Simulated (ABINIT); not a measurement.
# Quasiparticle gap of BaF2 (Frankdicksonite) in ABINIT

Aim: the G0W0 gap of BaF2 (Frankdicksonite) on LDA, step by step.

Calculated with ABINIT 10.8.3; LDA and many-body steps on it, plane waves.

This is a report of a sequence of runs, with most program output left out.

**1. The starting structure**

The structure is cubic, space group Fm-3m (No. 225). Conventional cell: a = 6.200 Å, b = 6.200 Å, c = 6.200 Å, α = 90.00°, β = 90.00°, γ = 90.00°. Nearest to Ba lie 8 F at 2.68 Å. Nearest to F lie 4 Ba at 2.68 Å. Farther neighbours and most contacts between anions are not listed.

The cell and positions come from the Crystallography Open Database and are kept as given unless a step says otherwise. Spin-orbit coupling is left out unless a step names it.

**2. Ground state**

This step: ABINIT 10.8.3; DFT, LDA, plane waves, norm-conserving pseudopotentials.

The ground-state density comes first.

run.abi

```
acell 3*1.0 Angstrom
rprim 
  0.000000000000 3.100050000000 3.100050000000
  3.100050000000 0.000000000000 3.100050000000
  3.100050000000 3.100050000000 0.000000000000
ntypat 2
znucl 56 9
natom 3
typat 1 2 2
xred 
  0.000000000000 0.000000000000 0.000000000000
  0.250000000000 0.250000000000 0.250000000000
  0.750000000000 0.750000000000 0.750000000000
pp_dirpath "pseudos"
pseudos "Ba.upf, F.upf"
ecut 36
ngkpt 6 6 6
nshiftk 1
shiftk 0 0 0
kptopt 1
chksymbreak 0
nband 17
occopt 1
tolvrs 1e-10
nstep 60
prtwf 0
optforces 0
optstress 0
indata_prefix "in"
outdata_prefix "out"
tmpdata_prefix "tmp"
```

On the command line:

```console
> OMP_NUM_THREADS=1 mpirun -n 4 abinit run.abi > log
```

Elapsed: 9.7 s, on 4 MPI ranks of Arm Neoverse V2, shared host; peak memory 0.34 GiB.

Numbers from this step:

```yaml
total_energy: -2111.0973 eV
gap: 6.451 eV
k_of_the_valence_top: -0.1667, 0.1667, 0
k_of_the_conduction_bottom: 0, 0, 0
least_direct_gap: 6.526 eV
```

The gap is indirect, with the least direct gap 0.07 eV higher.

**3. Bands along the symmetry lines**

Levels along a band path, at the cheap level, show where the edges lie and whether the meshes to come will hold them.

run.abi

```
acell 3*1.0 Angstrom
rprim 
  0.000000000000 3.100050000000 3.100050000000
  3.100050000000 0.000000000000 3.100050000000
  3.100050000000 3.100050000000 0.000000000000
ntypat 2
znucl 56 9
natom 3
typat 1 2 2
xred 
  0.000000000000 0.000000000000 0.000000000000
  0.250000000000 0.250000000000 0.250000000000
  0.750000000000 0.750000000000 0.750000000000
pp_dirpath "pseudos"
pseudos "Ba.upf, F.upf"
ecut 36
iscf -2
irdden 1
kptopt 0
nkpt 50
kpt 
  0.00000000 0.00000000 0.00000000
  0.06250000 0.00000000 0.06250000
  0.12500000 0.00000000 0.12500000
  0.18750000 0.00000000 0.18750000
  0.25000000 0.00000000 0.25000000
  0.31250000 0.00000000 0.31250000
  0.37500000 0.00000000 0.37500000
  0.43750000 0.00000000 0.43750000
  0.50000000 0.00000000 0.50000000
  0.51562500 0.03125000 0.51562500
  0.53125000 0.06250000 0.53125000
  0.54687500 0.09375000 0.54687500
  0.56250000 0.12500000 0.56250000
  0.57812500 0.15625000 0.57812500
  0.59375000 0.18750000 0.59375000
  0.60937500 0.21875000 0.60937500
  0.62500000 0.25000000 0.62500000
  0.37500000 0.37500000 0.75000000
  0.32812500 0.32812500 0.65625000
  0.28125000 0.28125000 0.56250000
  0.23437500 0.23437500 0.46875000
  0.18750000 0.18750000 0.37500000
  0.14062500 0.14062500 0.28125000
  0.09375000 0.09375000 0.18750000
  0.04687500 0.04687500 0.09375000
  0.00000000 0.00000000 0.00000000
  0.06250000 0.06250000 0.06250000
  0.12500000 0.12500000 0.12500000
  0.18750000 0.18750000 0.18750000
  0.25000000 0.25000000 0.25000000
  0.31250000 0.31250000 0.31250000
  0.37500000 0.37500000 0.37500000
  0.43750000 0.43750000 0.43750000
  0.50000000 0.50000000 0.50000000
  0.50000000 0.46875000 0.53125000
  0.50000000 0.43750000 0.56250000
  0.50000000 0.40625000 0.59375000
  0.50000000 0.37500000 0.62500000
  0.50000000 0.34375000 0.65625000
  0.50000000 0.31250000 0.68750000
  0.50000000 0.28125000 0.71875000
  0.50000000 0.25000000 0.75000000
  0.50000000 0.21875000 0.71875000
  0.50000000 0.18750000 0.68750000
  0.50000000 0.15625000 0.65625000
  0.50000000 0.12500000 0.62500000
  0.50000000 0.09375000 0.59375000
  0.50000000 0.06250000 0.56250000
  0.50000000 0.03125000 0.53125000
  0.50000000 0.00000000 0.50000000
istwfk *1
nband 19
nbdbuf 2
tolwfr 1e-08
nstep 40
prtwf 0
prtvol 0
indata_prefix "in"
outdata_prefix "out"
tmpdata_prefix "tmp"
```

It took 13 s on 4 MPI ranks; peak memory 0.32 GiB.

This step gave:

* gap: 6.430 eV
* k of the valence top: 0.2344, 0.2344, 0.4688
* k of the conduction bottom: 0, 0, 0
* least direct gap: 6.526 eV

The gap is 6.430 eV, −0.021 eV from the run before at this level.

Electronic bands along the path, in eV, zero at the top of the highest filled band:

```csv
point,band 9,band 10,band 11,band 12,band 13,band 14,band 15,band 16
Γ,-1.53,-0.10,-0.10,-0.10,6.43,9.15,9.15,11.37
halfway,-0.91,-0.90,-0.05,-0.05,7.62,9.02,9.79,10.18
X,-0.37,-0.33,-0.33,-0.15,7.05,8.95,10.72,12.01
halfway,-0.40,-0.34,-0.31,-0.17,7.12,9.06,10.44,11.31
U,-0.55,-0.36,-0.22,-0.18,7.33,9.31,9.90,10.61
jump to K,-0.55,-0.36,-0.22,-0.18,7.33,9.31,9.90,10.61
halfway,-0.81,-0.66,-0.28,-0.01,7.89,8.98,9.27,10.47
Γ,-1.53,-0.10,-0.10,-0.10,6.43,9.15,9.15,11.37
halfway,-0.96,-0.44,-0.16,-0.16,7.61,9.11,9.11,10.73
L,-0.69,-0.37,-0.18,-0.18,9.00,9.12,9.12,9.37
halfway,-0.84,-0.32,-0.24,-0.10,7.80,9.38,9.46,10.18
W,-0.36,-0.36,-0.32,-0.21,7.34,9.76,9.82,9.82
halfway,-0.37,-0.35,-0.34,-0.18,7.18,9.17,10.23,10.88
X,-0.37,-0.33,-0.33,-0.15,7.05,8.95,10.72,12.01
```

**4. Empty states on the mesh, 4×4×4 mesh, 73 bands**

The sums over transitions need many empty states on a uniform mesh; this step solves for them.

run.abi

```
acell 3*1.0 Angstrom
rprim 
  0.000000000000 3.100050000000 3.100050000000
  3.100050000000 0.000000000000 3.100050000000
  3.100050000000 3.100050000000 0.000000000000
ntypat 2
znucl 56 9
natom 3
typat 1 2 2
xred 
  0.000000000000 0.000000000000 0.000000000000
  0.250000000000 0.250000000000 0.250000000000
  0.750000000000 0.750000000000 0.750000000000
pp_dirpath "pseudos"
pseudos "Ba.upf, F.upf"
ecut 36
ngkpt 4 4 4
nshiftk 1
shiftk 0 0 0
kptopt 1
chksymbreak 0
iscf -2
irdden 1
istwfk *1
nband 73
nbdbuf 6
tolwfr 1e-09
nstep 60
prtvol 0
indata_prefix "in"
outdata_prefix "out"
tmpdata_prefix "tmp"
```

The job ended after 13 s (4 MPI ranks; peak memory 0.31 GiB; 54 s of CPU time).

Numbers from this step:

- gap: 6.433 eV
- k of the valence top: -0.25, 0.25, 0
- k of the conduction bottom: 0, 0, 0
- least direct gap: 6.526 eV
- k points computed: 8
- lowest point of the top converged band, above the valence top: 51.0790 eV

On this mesh the gap is 6.433 eV.

**5. Screening, 4×4×4 mesh, 67 bands, screening to 106.1 eV**

The RPA dielectric matrix is built and inverted for each q.

This step: RPA screening on LDA, plane waves, norm-conserving pseudopotentials.

run.abi: that of step 4 with these lines changed.

```diff
@@ -21,10 +21,11 @@
 chksymbreak 0
-iscf -2
-irdden 1
 istwfk *1
-nband 73
-nbdbuf 6
-tolwfr 1e-09
-nstep 60
-prtvol 0
+occopt 1
+irdwfk 1
+optdriver 3
+nband 67
+ecuteps 3.9
+inclvkb 2
+awtr 1
+symchi 1
 indata_prefix "in"
```

The job ended after 14 s (4 MPI ranks; peak memory 0.78 GiB; 57 s of CPU time).

This step gave:

- ε∞ with local fields, on this mesh, along the program's q direction: 2.305
- the same without local fields: 2.565
- plasma frequency: 23.57 eV
- plane waves in the screening matrix: 169

Local fields lower ε∞ by 10 %.

**6. Self-energy, 4×4×4 mesh, 67 bands, screening to 106.1 eV**

The self-energy is evaluated for the states that the input lists, and the levels follow from it, in one-shot runs by the linearised quasiparticle equation.

This step: G0W0 on LDA, plane waves, norm-conserving pseudopotentials.

run.abi: that of step 5 with these lines changed.

```diff
@@ -24,8 +24,17 @@
 irdwfk 1
-optdriver 3
+optdriver 4
 nband 67
+gwcalctyp 0
+ecutsigx 36
+symsigma 1
+nkptgw 2
+kptgw 
+  -0.2500000000 0.2500000000 0.0000000000
+  0.0000000000 0.0000000000 0.0000000000
+bdgw 
+  11 14
+  10 15
 ecuteps 3.9
-inclvkb 2
-awtr 1
-symchi 1
+irdscr 1
+ppmodel 1
 indata_prefix "in"
```

Elapsed: 6.1 s, on 4 MPI ranks; peak memory 0.7 GiB; 24 s of CPU time.

This step gave:

* G0W0 gap on the points computed: 9.637 eV
* starting gap on the mesh: 6.433 eV
* k of the valence top: -0.25, 0.25, 0
* k of the conduction bottom: 0, 0, 0
* Z at the valence top: 0.793
* Z at the conduction bottom: 0.889
* least direct G0W0 gap on the computed points: 9.751 eV

The gap on the mesh goes from 6.43 eV to 9.64 eV, a correction of +3.20 eV.

Limits: finite bands, cutoff and mesh; no spin-orbit coupling. v1 is the top filled band, c1 the lowest empty one. The levels before and after the correction (eV, zero at the valence-band top of each column):

```csv
,conduction bottom,valence top
Kohn-Sham,6.43,0.00
G0W0,9.64,0.00
```

```csv
,level,energy (eV)
Kohn-Sham,(-0.25 0.25 0) v2,-0.335
Kohn-Sham,(-0.25 0.25 0) v1,0.000
Kohn-Sham,(-0.25 0.25 0) c1,7.953
Kohn-Sham,(-0.25 0.25 0) c2,9.116
Kohn-Sham,Γ v3-v1,-0.093
Kohn-Sham,Γ c1,6.433
Kohn-Sham,Γ c2-c3,9.151
G0W0,(-0.25 0.25 0) v2,-0.382
G0W0,(-0.25 0.25 0) v1,0.000
G0W0,(-0.25 0.25 0) c1,11.347
G0W0,(-0.25 0.25 0) c2,12.896
G0W0,Γ v3-v1,-0.114
G0W0,Γ c1,9.637
G0W0,Γ c2-c3,12.962
```

**7. Where the time went**

Times are wall times on 4 MPI ranks of Arm Neoverse V2, shared host, good to a factor of about two.

```csv
step,time,share,memory (GiB)
ground state,9.7 s,17 %,0.34
bands along the symmetry lines,13 s,23 %,0.32
empty states on the mesh,13 s,24 %,0.31
screening,14 s,25 %,0.78
self-energy,6.1 s,11 %,0.7
```

**8. What came out**

```yaml
lda_gap: 6.43 eV, indirect
g0w0_gap_on_the_mesh: 9.64 eV
gw_settings: 4×4×4 mesh, 67 bands, screening to 106.1 eV, Godby-Needs plasmon pole
known_limits: not at the basis limit; no spin-orbit coupling
```

G0W0 moves the gap on the mesh from 6.43 eV to 9.64 eV (+3.20 eV), with Z of 0.79 and 0.89 at the edges. Local fields lower the RPA ε∞ on this mesh from 2.56 to 2.31. Only 2 of the mesh's irreducible points were corrected, so a valley elsewhere could overtake. Bands and cutoff are finite, so the gap is not at the basis limit. The miss can reach some tenths of an eV and take either sign; the mesh is an error of its own. In the G0W0 run levels were corrected at 2 k points alone, so a gap called «on the mesh» is the least over those, and an edge elsewhere would be missed. The many-body steps are scalar-relativistic: spin-orbit coupling is not in them.

[Paths, hosts, dates, memory and timing lines, banners, echoed tables and standing remarks are left out of the program output.]

[Logs are printed without paths, hosts, clocks, repeated set-up lines and the standing remarks that a program may print on its own settings, such as how far it seeks lower states.]

[Runs of the session that timed out or met a known fault of the program may be left out.]

[Hosts, paths, dates, database ids (printed as entryN), source tags and the programs' standing remarks are cut or masked in the printed files.]

[G0W0 gaps are taken among the corrected bands and points alone; a level outside them can change the order at an edge.]

[Where the unnamed code stands beside ABINIT at settings called matched, ABINIT's density can come from a denser mesh and the files from another edition; pairs whose starting gaps differed by over 0.03 eV were left out, so agreement reads better than it is.]
